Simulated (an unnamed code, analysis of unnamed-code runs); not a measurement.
Records of electronic-structure calculations.

```json
{"subject": "LaS2 (P2_1/c), nudged elastic band: V_S hop (2.1 Å) (q = 0)", "lattice_ang": [[8.2155, 0.0, -0.0014], [0.0, 12.4476, 0.0], [-0.0105, 0.0, 8.2263]], "atoms": [["La", 0.7283, 0.097, 0.3697], ["La", 0.2816, 0.2648, 0.1269], ["La", 0.2821, 0.2392, 0.627], ["La", 0.7256, 0.0697, 0.8715], ["S", 0.0071, 0.1147, 0.1018], ["S", 0.0004, 0.2833, 0.3884], ["S", 0.0012, 0.2129, 0.8907], ["S", 0.0024, 0.0504, 0.608], ["S", 0.3687, 0.0879, 0.374], ["S", 0.638, 0.2553, 0.1254], ["S", 0.6386, 0.245, 0.6241], ["S", 0.3682, 0.0802, 0.8752], ["La", 0.7349, 0.4379, 0.3678], ["La", 0.2584, 0.5992, 0.1384], ["La", 0.2681, 0.5718, 0.6227], ["La", 0.7175, 0.4037, 0.8665], ["S", 0.9991, 0.4452, 0.0876], ["S", 0.9918, 0.5503, 0.886], ["S", 0.0042, 0.3809, 0.6007], ["S", 0.3693, 0.4221, 0.3748], ["S", 0.6252, 0.5896, 0.1273], ["S", 0.6355, 0.585, 0.6276], ["S", 0.3624, 0.4133, 0.8693], ["La", 0.7261, 0.7597, 0.3709], ["La", 0.2722, 0.9297, 0.1317], ["La", 0.2874, 0.9113, 0.6328], ["La", 0.7072, 0.7396, 0.881], ["S", 0.9995, 0.78, 0.104], ["S", 0.9998, 0.94, 0.4093], ["S", 0.9938, 0.877, 0.8903], ["S", 0.9999, 0.6236, 0.4081], ["S", 0.363, 0.7573, 0.381], ["S", 0.6318, 0.9204, 0.1278], ["S", 0.6403, 0.9109, 0.6282], ["S", 0.353, 0.7456, 0.8725]], "method": "plane-wave PAW DFT, r2SCAN; relaxation of all atoms of a defect supercell (and 1 further level or step)", "program": "unnamed code", "settings_of_one_run": "cutoff 500 eV, 1×1×1 k-mesh, hop length ideal 2.1211 Å", "cost": "3 runs, 9.4 min in all on 4 threads of Arm Neoverse V2, shared host (the runs of this entry)", "notes": "One k-point samples the zone, so gaps and level spacings can miss the band edges. Keep in mind: one k-point off the zone centre stands for the whole zone; periodic copies of the defect are only 8.2 Å apart; spin–orbit coupling, which can matter with heavy atoms, is left out.", "results": {"barrier_forward": "0.31 eV", "barrier_backward": "0.31 eV", "end_less_start": "0.00 eV", "hop_length": "1.83 Å", "band_iterations_as_the_log_counts_them": "6"}}
```

[Logs are printed without paths, hosts, clocks, repeated set-up lines and the standing remarks that a program may print on its own settings, such as how far it seeks lower states.]

[Hosts, paths, dates, database ids (printed as entryN), source tags and the programs' standing remarks are cut or masked in the printed files.]
